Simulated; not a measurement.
# The self-interstitial Li_i (7-fold void) in Li3VO4 (Pmn2_1) at charge −1

Wanted: the geometry of Li_i (7-fold void) at charge −1 in Li3VO4 (Pmn2_1), and the states that it brings. We take a cell of 64 host atoms with 1 Li put in.

Program: an electronic-structure code. Level of theory: plane-wave PAW DFT, PBEsol; relaxation and single points of a defect supercell at fixed charge in a uniform background. Results are calculated unless marked as measured.

**1. The structure**

The cell holds 65 atoms: 25 Li, 8 V and 32 O. Cell: a = 9.648 Å, b = 9.648 Å, c = 9.648 Å, α = 98.7°, β = 111.7°, γ = 118.7°. It derives from Li3VO4 (space group Pmn2_1). Nearest the centre at fractional (0.656, 0.388, 0.268): Li65 at 0.00 Å, O37 at 2.05 Å, Li4 at 2.06 Å, Li15 at 2.06 Å, O47 at 2.07 Å, O51 at 2.07 Å, Li23 at 2.08 Å, V28 at 2.27 Å. The cell carries charge −1.

The host's dielectric constants go in as inputs: (3.25, 3.13, 3.33) for the electrons alone, (6.65, 6.29, 7.70) with the ions, from a response run on this crystal (DFPT, PBEsol) at that run's own cell.

The cell's shortest repeat is 9.6 Å.

Spin is on, and the cell's moment is fixed at 2 μB.

**2. Geometry, PBEsol**

Each atom starts 0.05 Å or so off its site in a random direction: a symmetric start keeps its symmetry, and would miss off-centre moves and Jahn–Teller distortions. Forces are taken at one point at (¼, ¼, ¼). The cell holds 1 electron more than the neutral one, with a uniform background that keeps it neutral on the whole. The moment is locked at 2 μB to get this spin state; other moments, where tried, are runs of their own.

File qm1_M2.relax/input.yaml:

```yaml
crystal:
  lattice:
    - [-6.28601216, 5.41796067, 4.92165736]
    - [6.28601216, -5.41796067, 4.92165736]
    - [6.28601216, 5.41796067, -4.92165736]
  atoms:
    - { symbol: Li, position: [0.33914451, 0.12883353, 0.45779915] }
    - { symbol: Li, position: [0.33914451, 0.62883353, 0.95779915] }
    - { symbol: Li, position: [0.83914451, 0.12883353, 0.95779915] }
    - { symbol: Li, position: [0.83914451, 0.62883353, 0.45779915] }
    - { symbol: Li, position: [0.42103438, 0.38134536, 0.29220085] }
    - { symbol: Li, position: [0.42103438, 0.88134536, 0.79220085] }
    - { symbol: Li, position: [0.92103438, 0.38134536, 0.79220085] }
    - { symbol: Li, position: [0.92103438, 0.88134536, 0.29220085] }
    - { symbol: Li, position: [0.42103438, 0.12883353, 0.03968902] }
    - { symbol: Li, position: [0.42103438, 0.62883353, 0.53968902] }
    - { symbol: Li, position: [0.92103438, 0.12883353, 0.53968902] }
    - { symbol: Li, position: [0.92103438, 0.62883353, 0.03968902] }
    - { symbol: Li, position: [0.33914451, 0.38134536, 0.71031098] }
    - { symbol: Li, position: [0.33914451, 0.88134536, 0.21031098] }
    - { symbol: Li, position: [0.83914451, 0.38134536, 0.21031098] }
    - { symbol: Li, position: [0.83914451, 0.88134536, 0.71031098] }
    - { symbol: Li, position: [0.08861835, 0.25533765, 0.33328069] }
    - { symbol: Li, position: [0.08861835, 0.75533765, 0.83328069] }
    - { symbol: Li, position: [0.58861835, 0.25533765, 0.83328069] }
    - { symbol: Li, position: [0.58861835, 0.75533765, 0.33328069] }
    - { symbol: Li, position: [0.17205696, 0.25533765, 0.91671931] }
    - { symbol: Li, position: [0.17205696, 0.75533765, 0.41671931] }
    - { symbol: Li, position: [0.67205696, 0.25533765, 0.41671931] }
    - { symbol: Li, position: [0.67205696, 0.75533765, 0.91671931] }
    - { symbol: V, position: [0.08546854, 0.00052658, 0.08494196] }
    - { symbol: V, position: [0.08546854, 0.50052658, 0.58494196] }
    - { symbol: V, position: [0.58546854, 0.00052658, 0.58494196] }
    - { symbol: V, position: [0.58546854, 0.50052658, 0.08494196] }
    - { symbol: V, position: [0.16558462, 0.00052658, 0.66505804] }
    - { symbol: V, position: [0.16558462, 0.50052658, 0.16505804] }
    - { symbol: V, position: [0.66558462, 0.00052658, 0.16505804] }
    - { symbol: V, position: [0.66558462, 0.50052658, 0.66505804] }
    - { symbol: O, position: [0.21519257, 0.1676592, 0.27234663] }
    - { symbol: O, position: [0.21519257, 0.6676592, 0.77234663] }
    - { symbol: O, position: [0.71519257, 0.1676592, 0.77234663] }
    - { symbol: O, position: [0.71519257, 0.6676592, 0.27234663] }
    - { symbol: O, position: [0.41314872, 0.32682811, 0.08632061] }
    - { symbol: O, position: [0.41314872, 0.82682811, 0.58632061] }
    - { symbol: O, position: [0.91314872, 0.32682811, 0.58632061] }
    - { symbol: O, position: [0.91314872, 0.82682811, 0.08632061] }
    - { symbol: O, position: [0.21519257, 0.44284594, 0.54753337] }
    - { symbol: O, position: [0.21519257, 0.94284594, 0.04753337] }
    - { symbol: O, position: [0.71519257, 0.44284594, 0.04753337] }
    - { symbol: O, position: [0.71519257, 0.94284594, 0.54753337] }
    - { symbol: O, position: [0.14531257, 0.44284594, 0.97765337] }
    - { symbol: O, position: [0.14531257, 0.94284594, 0.47765337] }
    - { symbol: O, position: [0.64531257, 0.44284594, 0.47765337] }
    - { symbol: O, position: [0.64531257, 0.94284594, 0.97765337] }
    - { symbol: O, position: [0.14531257, 0.1676592, 0.70246663] }
    - { symbol: O, position: [0.14531257, 0.6676592, 0.20246663] }
    - { symbol: O, position: [0.64531257, 0.1676592, 0.20246663] }
    - { symbol: O, position: [0.64531257, 0.6676592, 0.70246663] }
    - { symbol: O, position: [0.37002561, 0.05452162, 0.81550399] }
    - { symbol: O, position: [0.37002561, 0.55452162, 0.31550399] }
    - { symbol: O, position: [0.87002561, 0.05452162, 0.31550399] }
    - { symbol: O, position: [0.87002561, 0.55452162, 0.81550399] }
    - { symbol: O, position: [0.48901763, 0.05452162, 0.43449601] }
    - { symbol: O, position: [0.48901763, 0.55452162, 0.93449601] }
    - { symbol: O, position: [0.98901763, 0.05452162, 0.93449601] }
    - { symbol: O, position: [0.98901763, 0.55452162, 0.43449601] }
    - { symbol: O, position: [0.49050749, 0.32682811, 0.66367939] }
    - { symbol: O, position: [0.49050749, 0.82682811, 0.16367939] }
    - { symbol: O, position: [0.99050749, 0.32682811, 0.16367939] }
    - { symbol: O, position: [0.99050749, 0.82682811, 0.66367939] }
    - { symbol: Li, position: [0.655866, 0.388351, 0.267515] }
  host:
    repeats: [1, 1, 1]
    atoms:
      - { symbol: Li, position: [0.33914451, 0.12883353, 0.45779915] }
      - { symbol: Li, position: [0.33914451, 0.62883353, 0.95779915] }
      # ... 62 more atoms of the perfect host
total_charge: -1
basis:
  ecutwfc: 420
  xc_grid: 2
hamiltonian:
  xc: pbesol
kpoints:
  mp_grid: { grid: [1, 1, 1], shift: [0.25, 0.25, 0.25] }
magnetization:
  spin_polarized: true
  initial_magnetization: 2
  spin_locking: { lock_magnetization: hard }
scf:
  occupations: { method: fixed }
  max_iter: 80
output:
  forces: true
  charged_corrections:
    epsilon: [3.25, 3.13, 3.33]
    static_epsilon: [6.65, 6.29, 7.7]
    defect_position: [0.655866, 0.388351, 0.267515]
relax:
  f_tol: 0.02
  max_steps: 80
  random_displacement: { amplitude: 0.05, seed: 7272 }
checkpoint:
  write: "../qm1_M2.relax.run"
  compress: false
  write_wavefunctions: true
  write_every: 100000
```

Launch:

```
$ dft run input.yaml --threads 4 --pin off --max-ram 7536MiB --backend cpu --events-out ev --progress --plain --runs-dir out
```

Numbers of over 12 decimals in the logs are rounded to 6 here.

The program printed:

```text
[... repeated set-up lines and file paths are left out, and long positions are rounded to six places ...]
Engine: dft, aarch64-unknown-linux-gnu
Pseudopotentials: kind: paw
Pseudopotential: Li, paw, valence charge 3, recommended cutoff 420 eV (normal), Li.paw
Pseudopotential: V, paw, valence charge 13, recommended cutoff 420 eV (normal), V.paw
Pseudopotential: O, paw, valence charge 6, recommended cutoff 420 eV (normal), O.paw
Functional definition: PBEsol
  exchange = pbesol_x
  correlation = pbesol_c
Crystal: 65 atoms, lattice volume = 670.475 Å³
Basis set: ecut = 420 eV, 13091 PW (Γ), exchange–correlation on 144×144×144 points (8 copies of the dense FFT grid, shifted against one another)
Bands: 252, of which v1, the nominal top of the filled ones, is band 186 counted from 1 (185 counted from 0)
Symmetry: 1 space group operations
k-points: 1
Non-local potential: Li, projectors of the file, l = 0: 3, l = 1: 2, l = 2: 1
Non-local potential: V, projectors of the file, l = 0: 3, l = 1: 2, l = 2: 3, l = 3: 1
Non-local potential: O, projectors of the file, l = 0: 2, l = 1: 2, l = 2: 1
PAW form: soft (Blöchl's): semilocal exchange-correlation on the pseudo side does not see the compensation charge
PAW frozen core: V, regenerated for the run's functional, and the local potential with it (the file was generated under x = pbe(κ = 0.804, μ = 0.219515), c = pbe(β = 0.066725))
PAW frozen core: O, regenerated for the run's functional, and the local potential with it (the file was generated under x = pbe(κ = 0.804, μ = 0.219515), c = pbe(β = 0.066725))
PAW one-centre angular grid: Li, 110 points (default); XC on 64 Gauss nodes
PAW one-centre angular grid: V, 590 points (default); XC on 64 Gauss nodes
PAW one-centre angular grid: O, 110 points (default); XC on 64 Gauss nodes
Initial density: superposition of atomic densities (chi_scale 0.1, normalization cell, long waves kept (reshape's long-wave potential 0.16 eV rms))
Starting moments: Σ|m| = 2 μB on 65 of 65 sites
Initial wavefunctions: pseudopotential atomic-orbital guess
Functional: x = pbesol(κ = 0.804, μ = 0.123457), c = pbesol(β = 0.046)
SCF iter   1: F=—  HF=-46176.545943 eV  |F-HF|=—  |Δ(HF+E_count)|=         —  Δρ=6.00e-2 (↑6.00e-2 ↓4.17e-2)  dr2=9.05e1  dr2_m=1.93e0  M=2.000 μB ∫|m|=2.096 μB  β_m=0.30  ethr=3.10e-3  ⟨swp⟩=4.0  Hψ=1408  notcnv=0  defer=102
preconditioner: auto → Resta (q_TF=auto, 2.473 Å⁻¹)  ε∞=4.9  [insulator: Δε(μ)=0.511 eV  Ē_g=11.650 eV  n_scr=170 (ndim 8)  ℏωp=23.0 eV  f_vac=0.000  ε∞_Penn≈4.9]
spin=Collinear: Resta preconditioning applied to the charge; magnetization (m = ρ↑ − ρ↓) channel mixes plain (no charge-response kernel on spin).
SCF iter   2: F=—  HF=-46169.733283 eV  |F-HF|=—  |Δ(HF+E_count)|=    6.81e0  Δρ=3.99e-2 (↑3.99e-2 ↓2.70e-2)  dr2=3.20e1  dr2_m=1.42e0  M=2.000 μB ∫|m|=2.085 μB  β_m=0.28  ethr=3.10e-3  ⟨swp⟩=2.5  Hψ=898  notcnv=0  defer=127
SCF iter   3: F=—  HF=-46167.281269 eV  |F-HF|=—  |Δ(HF+E_count)|=    2.45e0  Δρ=3.42e-2 (↑3.42e-2 ↓1.79e-2)  dr2=2.07e1  dr2_m=1.23e0  M=2.000 μB ∫|m|=2.131 μB  β_m=0.34  ethr=3.10e-3  ⟨swp⟩=2.0  Hψ=808  notcnv=0  defer=114
SCF iter   4: F=—  HF=-46167.293556 eV  |F-HF|=—  |Δ(HF+E_count)|=   1.23e-2  Δρ=3.60e-2 (↑3.60e-2 ↓1.57e-2)  dr2=2.34e1  dr2_m=1.32e0  M=2.000 μB ∫|m|=2.131 μB  β_m=0.29  ethr=3.10e-3  ⟨swp⟩=3.0  Hψ=1279  notcnv=0  defer=112
SCF iter   5: F=—  HF=-46166.646681 eV  |F-HF|=—  |Δ(HF+E_count)|=   6.47e-1  Δρ=2.96e-2 (↑2.96e-2 ↓9.71e-3)  dr2=1.36e1  dr2_m=9.64e-1  M=2.000 μB ∫|m|=2.227 μB  β_m=0.26  ethr=3.10e-3  ⟨swp⟩=2.0  Hψ=841  notcnv=0  defer=120
SCF iter   6: F=—  HF=-46166.275177 eV  |F-HF|=—  |Δ(HF+E_count)|=   3.72e-1  Δρ=2.47e-2 (↑2.47e-2 ↓6.91e-3)  dr2=9.31e0  dr2_m=6.83e-1  M=2.000 μB ∫|m|=2.274 μB  β_m=0.25  ethr=3.10e-3  ⟨swp⟩=2.0  Hψ=578  notcnv=0  defer=113
SCF iter   7: F=—  HF=-46166.044175 eV  |F-HF|=—  |Δ(HF+E_count)|=   2.31e-1  Δρ=3.44e-2 (↑3.44e-2 ↓4.38e-3)  dr2=1.60e1  dr2_m=1.83e0  M=2.000 μB ∫|m|=2.442 μB  β_m=0.62  ethr=2.50e-3  ⟨swp⟩=1.5  Hψ=412  notcnv=0  defer=112
SCF iter   8: F=—  HF=-46166.449530 eV  |F-HF|=—  |Δ(HF+E_count)|=   4.05e-1  Δρ=3.86e-2 (↑3.86e-2 ↓7.56e-3)  dr2=2.28e1  dr2_m=1.85e0  M=2.000 μB ∫|m|=2.476 μB  β_m=0.43  ethr=2.50e-3  ⟨swp⟩=2.0  Hψ=556  notcnv=0  defer=112
SCF iter   9: F=—  HF=-46166.253565 eV  |F-HF|=—  |Δ(HF+E_count)|=   1.96e-1  Δρ=2.62e-2 (↑2.62e-2 ↓3.97e-3)  dr2=9.30e0  dr2_m=9.76e-1  M=2.000 μB ∫|m|=2.435 μB  β_m=0.35  ethr=2.50e-3  ⟨swp⟩=2.5  Hψ=807  notcnv=0  defer=112
SCF iter  10: F=—  HF=-46166.147452 eV  |F-HF|=—  |Δ(HF+E_count)|=   1.06e-1  Δρ=3.32e-2 (↑3.32e-2 ↓3.64e-3)  dr2=1.50e1  dr2_m=1.60e0  M=2.000 μB ∫|m|=2.474 μB  β_m=0.26  ethr=2.50e-3  ⟨swp⟩=2.0  Hψ=422  notcnv=0  defer=108
SCF iter  11: F=—  HF=-46166.065330 eV  |F-HF|=—  |Δ(HF+E_count)|=   8.21e-2  Δρ=3.28e-2 (↑3.28e-2 ↓1.95e-3)  dr2=1.48e1  dr2_m=1.58e0  M=2.000 μB ∫|m|=2.501 μB  β_m=0.18  ethr=2.50e-3  ⟨swp⟩=1.0  Hψ=397  notcnv=0  defer=123
SCF iter  12: F=—  HF=-46165.982995 eV  |F-HF|=—  |Δ(HF+E_count)|=   8.23e-2  Δρ=2.31e-2 (↑2.31e-2 ↓1.95e-3)  dr2=7.30e0  dr2_m=7.62e-1  M=2.000 μB ∫|m|=2.393 μB  β_m=0.14  ethr=2.50e-3  ⟨swp⟩=1.0  Hψ=520  notcnv=0  defer=116
[...]
relax step   2: F+E_penalty+E_count = -46167.94001681 eV  Δ(F+E_penalty+E_count) = -2.090e0 eV  max|allowed force component| = 1.718e0 eV/Å  Δτ_max = 0.1290 Å  (40 SCF iters, dr2 threshold 1.00e-4 eV, accepted)
relax step   3: F+E_penalty+E_count = -46168.59000348 eV  Δ(F+E_penalty+E_count) = -6.500e-1 eV  max|allowed force component| = 5.377e-1 eV/Å  Δτ_max = 0.2000 Å  (42 SCF iters, dr2 threshold 1.00e-4 eV, accepted)
relax step   4: F+E_penalty+E_count = -46168.64862026 eV  Δ(F+E_penalty+E_count) = -5.862e-2 eV  max|allowed force component| = 2.593e-1 eV/Å  Δτ_max = 0.1538 Å  (31 SCF iters, dr2 threshold 2.83e-5 eV, accepted)
relax step   5: F+E_penalty+E_count = -46168.67499747 eV  Δ(F+E_penalty+E_count) = -2.638e-2 eV  max|allowed force component| = 1.015e-1 eV/Å  Δτ_max = 0.0926 Å  (29 SCF iters, dr2 threshold 6.58e-6 eV, accepted)
relax step   6: F+E_penalty+E_count = -46168.67758851 eV  Δ(F+E_penalty+E_count) = -2.591e-3 eV  max|allowed force component| = 4.957e-2 eV/Å  Δτ_max = 0.0232 Å  (28 SCF iters, dr2 threshold 1.58e-6 eV, accepted)
[...]
relax step   7: F+E_penalty+E_count = -46168.67816491 eV  Δ(F+E_penalty+E_count) = -5.764e-4 eV  max|allowed force component| = 1.090e-2 eV/Å  Δτ_max = 0.0114 Å  (31 SCF iters, accepted)
NSCF: frozen V_eff on 1 k-points
the band table was solved once a step of the walk had ended and its energy, with any forces and stress, was formed, with the checks that follow a solve (2140 applications of the Hamiltonian). They found nothing against the state; [...]
SCF converged after 31 iterations
Stability checked in part: among states of this total moment the steps that led to this state did not find it unstable. No probe was made; neither looks for a lower state of another moment (fixed_total_moment; see scf.lower_state_search)
Magnetization: 2.0000 μB (187.0000 up, 185.0000 down)
Absolute magnetization: 2.2424 μB (∫|ρ↑−ρ↓|, with the PAW one-centre terms)
Spin contamination: 0.0087 ħ² per cell (⟨S²⟩ above its minimum at these occupations)
Per-site moments (μB) at R_I (Å): [(0.000779905, 0.791037), (0.000459552, 0.799364), (0.000464983, 0.790530), [... 62 left out ...]
Free energy (F): -46168.678165 eV
Harris-Foulkes:  -46168.678165 eV  (|F-HF|=5.78e-9)
Internal energy: -46168.678165 eV  (E = F + TS)
E sigma→0 (E₀):  -46168.678165 eV
Fermi energy:    7.247912 (↑ 7.247912, ↓ 3.214616) eV
--- Per-component energies (eV) ---
  E_band       = -4917.209512
  E_kinetic    = 8871.494654
  E_local      = -28845.973328  (includes V_loc(G=0)·N_el)
  E_nonlocal   = 338.177221
  E_hartree    = 11193.366368
  E_xc         = -3652.936741
  E_vxc        = -4680.850422  (∫ρ·V_xc dr)
  E_paw        = -14040.974795  (= ΣΔE_a)
  E_vpaw       = -2986.868632  (= ΣTr[D̂ρ^β])
  E_aug_tail   = 0.081448  (compensation charges beyond the density's cutoff)
  E_ewald      = -20034.239639
  E_core_change = 2.326646  (= ΣΔE_core)
  E_smearing   = -0.000000  (= −TS)
  E_closure    = 0.000000  (closes the sum)
  E_deformation_potential = -15.263239  (in the stress; not in F)
  Σ components = -46168.678165   (vs F -46168.678165, Δ=0.00e0)
--- Forces (eV/Å), atoms counted from 1 ---
  atom   1  Li    -0.00016168    -0.00085898     0.00194759
  atom   2  Li    -0.00038554     0.00123184     0.00116399
  [... 1 atom left out ...]
  atom   4  Li    -0.00046402    -0.00296433    -0.00506852
  atom   5  Li    -0.00167942     0.00175937     0.00210951
  [... 3 atoms left out ...]
  atom   9  Li     0.00331272     0.00142549    -0.00092390
  [... 5 atoms left out ...]
  atom  15  Li     0.00227891     0.00141943    -0.00471240
  [... 7 atoms left out ...]
  atom  23  Li    -0.00019974    -0.00275671     0.00328383
  [... 4 atoms left out ...]
  atom  28  V     -0.00746406    -0.00729531    -0.00623526
  [... 8 atoms left out ...]
  atom  37  O     -0.00018218     0.00480850     0.00340588
  [... 9 atoms left out ...]
  atom  47  O      0.00167102     0.00108352     0.00019734
  [... 3 atoms left out ...]
  atom  51  O      0.00018738    -0.00385286     0.00238789
  [... 13 atoms left out ...]
  atom  65  Li     0.00051297     0.00601366    -0.00914121
  max |Σ_I F_I| component: 1.96e-5 eV/Å
--- Charged-cell corrections in eV (Makov–Payne, q = -1.000 e, ε = [6.650, 6.290, 7.700]) ---
  F (periodic)     = -46168.678165  (uncorrected; the corrections below are reported, never added to it)
  E_corr1          = +0.345639  (monopole, q²α_M/2ε̄L, of the cell on which ε is isotropic)
  F Makov-Payne    = -46168.332526  (F + E_corr1; no measured alignment; for a localised charge, not one spread in a band: unchecked)
  no potential alignment in this run, which stands beside a crystal: run the host's input off dft write-host-input, and read the two finished runs by dft place-levels (neither reads a slab, a wire or a sheet, whose cell leaves a vacuum)
--- Band table (eV) ---
  k-point 0 ↑: bands = ["-59.5753", "-59.5668", "-59.5635", "-59.5570", [... 244 left out ...] "13.9594", "13.9681", "14.0214", "14.0709"]
  k-point 0 ↓: bands = ["-59.4322", "-59.4178", "-59.4170", "-59.4080", [... 244 left out ...] "13.9840", "13.9890", "14.0494", "14.0924"]
--- Relaxed structure (7 steps of the walk, 7 accepted, 0 SCFs on fresh bases) ---
  F+E_penalty+E_count = -46168.67816491 eV   max|allowed force component| = 1.090e-2 eV/Å
  atoms:
    - { symbol: Li, position: [0.334649, 0.124241, 0.457456] }
    - { symbol: Li, position: [0.339806, 0.634252, 0.954159] }
    [... 1 atom left out ...]
    - { symbol: Li, position: [0.859048, 0.660037, 0.471290] }
    - { symbol: Li, position: [0.413288, 0.380186, 0.294489] }
    [... 3 atoms left out ...]
    - { symbol: Li, position: [0.413516, 0.119405, 0.033479] }
    [... 5 atoms left out ...]
    - { symbol: Li, position: [0.858558, 0.387955, 0.198804] }
    [... 7 atoms left out ...]
    - { symbol: Li, position: [0.674528, 0.236581, 0.438382] }
    [... 4 atoms left out ...]
    - { symbol: V, position: [0.589714, 0.510028, 0.080725] }
    [... 8 atoms left out ...]
    - { symbol: O, position: [0.432861, 0.331467, 0.102014] }
    [... 9 atoms left out ...]
    - { symbol: O, position: [0.648901, 0.437418, 0.468723] }
    [... 3 atoms left out ...]
    - { symbol: O, position: [0.648928, 0.180494, 0.212090] }
    [... 13 atoms left out ...]
    - { symbol: Li, position: [0.666176, 0.383271, 0.283170] }
```

The job ended after 6 min (4 threads of Arm Neoverse V1, shared host; peak memory 2.2 GiB).

Step by step:

```
step  energy less that of the first step (eV)  largest force component (eV/Å)
   1                                   0.0000                          3.5242
   2                                  -2.0896                          1.7178
   3                                  -2.7396                          0.5377
   4                                  -2.7982                          0.2593
   5                                  -2.8246                          0.1015
   6                                  -2.8272                          0.0496
   7                                  -2.8277                          0.0109
```

The atoms that moved most (Å, from the sites as typed, ahead of the random displacement, the mean shift of all atoms taken out):

```
atom      dx      dy      dz  length
Li23   0.000   0.228  -0.188   0.295
Li15  -0.156   0.002   0.183   0.240
 Li4   0.153   0.007   0.184   0.239
Li65  -0.001   0.163  -0.053   0.172
 O37   0.001   0.162   0.041   0.167
 O60  -0.001  -0.129  -0.100   0.163
 O47  -0.116  -0.004   0.033   0.121
 O51   0.116  -0.003   0.032   0.120
```

The largest force component ends at 0.0109 eV/Å, within the tolerance of 0.02 eV/Å. The energy fell by 2.83 eV, counted from the randomly displaced start.

Neighbours of Li65 at the end:

```
atom  distance (Å)
 O51         1.877
 O47         1.878
 O37         2.030
 O60         2.196
Li23         2.217
Li15         2.271
 Li4         2.272
 Li9         2.467
 Li5         2.469
 V28         2.525
```

(Part 1 of 2 ends here.)

[Logs are printed without paths, hosts, clocks, repeated set-up lines and the standing remarks that a program may print on its own settings, such as how far it seeks lower states.]

[Hosts, paths, dates, database ids (printed as entryN), source tags and the programs' standing remarks are cut or masked in the printed files.]

[A defect's name tells the site on which it was built; relaxed atoms can leave that site.]

[For some hosts the program warned that the k-mesh of the response run may be too coarse for force constants and the static dielectric constant; such warnings are not shown here.]
